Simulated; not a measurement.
# MgO (Periclase, Fm-3m): modes against biaxial strain in the (111) plane, part 3 of 3

Aim: how do the optical modes of MgO (Periclase, Fm-3m) shift and split under this strain?

DFT PBEsol, scalar-relativistic, plane waves, PAW; PAW set soft_1.

So far, mean static dielectric tensor (ions relaxed, fixed cell): step 4 (zone-centre response at rest) 10.4; step 6 (strain 4 %) 13.1.

The database entry behind the starting cell differs from later determinations by our own check (about 0.1 % long), so it need not match the best structure at ambient conditions.

**8. Zone-centre modes of the member: biaxial strain of -4 % in the (111) plane**

The zone-centre modes follow for biaxial strain of -4 % in the (111) plane, with the response to a field.

input.yaml

```yaml
crystal:
  lattice:
    - [0.0758708472, 2.099054732, 2.099054732]
    - [2.099054732, 0.0758708472, 2.099054732]
    - [2.099054732, 2.099054732, 0.0758708472]
  atoms:
    - { symbol: O, position: [0.5, 0.5, 0.5] }
    - { symbol: Mg, position: [0.0, 0.0, 0.0] }
kpoints:
  mp_grid: { grid: [12, 12, 12] }
hamiltonian:
  xc: pbesol
  pseudopotentials: { kind: paw, paw: { folder: soft_1 }, xc_functional: pbe }
scf:
  occupations: { method: fixed }
output:
  eigenvalues: true
phonons:
  method: dfpt
  dielectric: true
  rigid_motions: translations
```

The run is started by

```
$ dft run input.yaml --threads 4 --pin off --max-ram 10240MiB --backend cpu --events-out ev --progress --plain --runs-dir out
```

Numbers of over 12 decimals in the logs are rounded to 6 here.

Log:

```text
[...]
Crystal: 2 atoms, lattice volume = 17.495 Å³
Basis set: ecut = 420 eV, 333 PW (Γ), exchange–correlation on 40×40×40 points (8 copies of the dense FFT grid, shifted against one another)
Bands: 12, of which v1, the nominal top of the filled ones, is band 8 counted from 1 (7 counted from 0)
Symmetry: 12 space group operations
k-points: 476 of 1728 (irreducible under 2 space group operations, time reversal used)
[...]
optical modes at Γ + LO–TO along q̂ = [1.0000, 0.0000, 0.0000]:
      ω (cm⁻¹)  modes    IR ((D/Å)²/amu)
[...]
optical modes at Γ + LO–TO along q̂ = [0.0000, 1.0000, 0.0000]:
      ω (cm⁻¹)  modes    IR ((D/Å)²/amu)
[...]
742.21      1             9.1431
  optical modes at Γ + LO–TO along q̂ = [0.0000, 0.0000, 1.0000]:
      ω (cm⁻¹)  modes    IR ((D/Å)²/amu)
        444.66      1             8.9883
        451.09      1             9.2690
        742.21      1             9.1431
[key lines of the parts left out:]
SCF converged after 8 iterations
Free energy (F): -2475.794207 eV
Fermi energy:    8.944567 eV
```

It took 11 s on 4 threads of Arm Neoverse V1, shared host; peak memory 0.58 GiB; 41 s of CPU time.

This step gave:

- sum-rule residual before enforcement: 1.48e-4 eV/Å²
- miss of the charge sum rule: 9.24e-6 e
- highest optical mode at the zone centre (no LO-TO term): 454.5 cm⁻¹
- lowest optical zone-centre mode: 444.7 cm⁻¹
- mean high-frequency dielectric constant: 3.181
- largest Born charge (third of the trace): -1.954 e
- mean static dielectric constant: 8.729
- top of the zone-centre spectrum with the field: 742.2 cm⁻¹

Without the LO-TO term. Patterns of degenerate modes are one choice out of their space. Modes at Γ, with each element's share of the kinetic energy:

| mode | frequency (cm⁻¹) | symmetry | O % | Mg % |
| --- | --- | --- | --- | --- |
| 1 | 0.0 | acoustic | 40 | 60 |
| 2 | 0.0 | acoustic | 40 | 60 |
| 3 | 0.0 | acoustic | 40 | 60 |
| 4 | 444.7 | Eu | 60 | 40 |
| 5 | 444.7 | Eu | 60 | 40 |
| 6 | 454.5 | A2u | 60 | 40 |

Transverse modes. Infrared lines, with heights relative to the strongest:

| position (cm⁻¹) | label | relative intensity |
| --- | --- | --- |
| 445 | Eu | 100 |
| 454 | A2u | 52 |

Without the LO-TO term the lowest optical mode is real, 445 cm⁻¹, and the highest lies at 454.5 cm⁻¹.

For the mean static dielectric tensor (ions relaxed, fixed cell), step 4 gave 10.4; this run, with strain -4 %, gives 8.73 (-16 %).

**9. The series together**

The members are set side by side, also those not shown above.

Stress is positive in compression; energies are extrapolated to zero smearing, and E0 is that at rest; the axis is the normal of the plane; the edges not held and the atoms are relaxed in each cell. State of the crystal along the series:

| strain (%) | in-plane stress (GPa) | free strain along [111] (%) | E - E0 (meV/atom) | gap on mesh (eV) | ε∞ along the axis | ε∞ across the axis, mean | ε0 along the axis | ε0 across the axis, mean | largest Born charge in size, a third of the trace (e) |
| --- | --- | --- | --- | --- | --- | --- | --- | --- | --- |
| -4 | 18.43 | 1.4 | 40.02 | 5.079 | 3.244 | 3.149 | 8.806 | 8.691 | 1.954 |
| -3 | 13.25 | 1.048 | 21.99 | 4.974 | 3.24 | 3.171 | 9.141 | 9.039 | 1.96 |
| -2 | 8.467 | 0.6974 | 9.54 | 4.862 | 3.239 | 3.194 | 9.511 | 9.43 | 1.967 |
| -1 | 4.057 | 0.3478 | 2.34 | 4.743 | 3.241 | 3.219 | 9.921 | 9.872 | 1.974 |
| 0 | -0.00536 | 0 | 0 | 4.62 | 3.245 | 3.245 | 10.37 | 10.38 | 1.98 |
| 1 | -3.741 | -0.3526 | 2.252 | 4.396 | 3.252 | 3.273 | 10.88 | 10.95 | 1.988 |
| 2 | -7.177 | -0.706 | 8.719 | 4.177 | 3.263 | 3.303 | 11.44 | 11.6 | 1.995 |
| 3 | -10.33 | -1.064 | 19.14 | 3.962 | 3.276 | 3.335 | 12.06 | 12.36 | 2.003 |
| 4 | -13.22 | -1.427 | 33.23 | 3.753 | 3.293 | 3.368 | 12.76 | 13.25 | 2.01 |

Without the LO-TO term; optical modes are counted from below at rest and tracked from member to member by their patterns, and modes that stay within 0.3 cm⁻¹ of each other stand once; labels, where given, are those at rest; the edges not held and the atoms are relaxed in each cell. Optical modes along the series:

| strain (%) | optical mode 1 T1u, singlet (cm⁻¹) | optical mode 2 T1u, doublet (cm⁻¹) |
| --- | --- | --- |
| -4 | 454.5 | 444.7 |
| -3 | 437.1 | 430.6 |
| -2 | 420.1 | 416.4 |
| -1 | 403.4 | 401.9 |
| 0 | 387.1 | 387.1 |
| 1 | 371.2 | 372.2 |
| 2 | 355.6 | 357 |
| 3 | 340.4 | 341.5 |
| 4 | 325.5 | 325.8 |

Value and slope at zero strain of a cubic (a lower polynomial where under five rows exist) through the rows within 2 % of rest. Slopes at rest:

| mode | frequency (cm⁻¹) | shift per percent of strain (cm⁻¹) | shift per GPa of compressive stress (cm⁻¹) |
| --- | --- | --- | --- |
| optical mode 1 T1u, singlet | 387.2 | -16.1 | 4.13 |
| optical mode 2 T1u, doublet | 387.2 | -14.87 | 3.82 |

**10. What came out**

```
members                                                          : 9
highest optical mode at the zone centre (no LO-TO term), at rest : 387.1 cm⁻¹
biaxial modulus in the (111) plane                               : 390 GPa
optical mode 1 T1u, singlet, shift per percent                   : -16.10 cm⁻¹
optical mode 2 T1u, doublet, shift per percent                   : -14.87 cm⁻¹
```

The stress changes by 3.90 GPa for each percent, a biaxial modulus of 390 GPa in the (111) plane. For each percent the free edge responds with -0.35 %. The strain lowers the symmetry: the level at 387.1 cm⁻¹ splits, into 454.5 and 444.7 cm⁻¹ at -4 %. The fastest shift in the table of slopes is -16.1 cm⁻¹ for each percent (optical mode 1 T1u, singlet), or 4.1 cm⁻¹ for each GPa of compressive stress. For small strain, the measured shift of a line that Raman or infrared light can see, divided by its slope, estimates the stress, if the state of stress is of this kind. For infrared-active modes these slopes hold for the transverse lines; longitudinal ones carry the field and shift otherwise. These are harmonic frequencies at zero temperature: anharmonic shifts, linewidths and thermal expansion are left out. The PAW files were made for PBE; the program adapts parts of them to the functional of the run, but their partial waves stay those of PBE, an approximation that was not tested in this session. Only the zone centre was solved, so an instability at another wavevector cannot show here.

[Logs are printed without paths, hosts, clocks, repeated set-up lines and the standing remarks that a program may print on its own settings, such as how far it seeks lower states.]

[Hosts, paths, dates, database ids (printed as entryN), source tags and the programs' standing remarks are cut or masked in the printed files.]
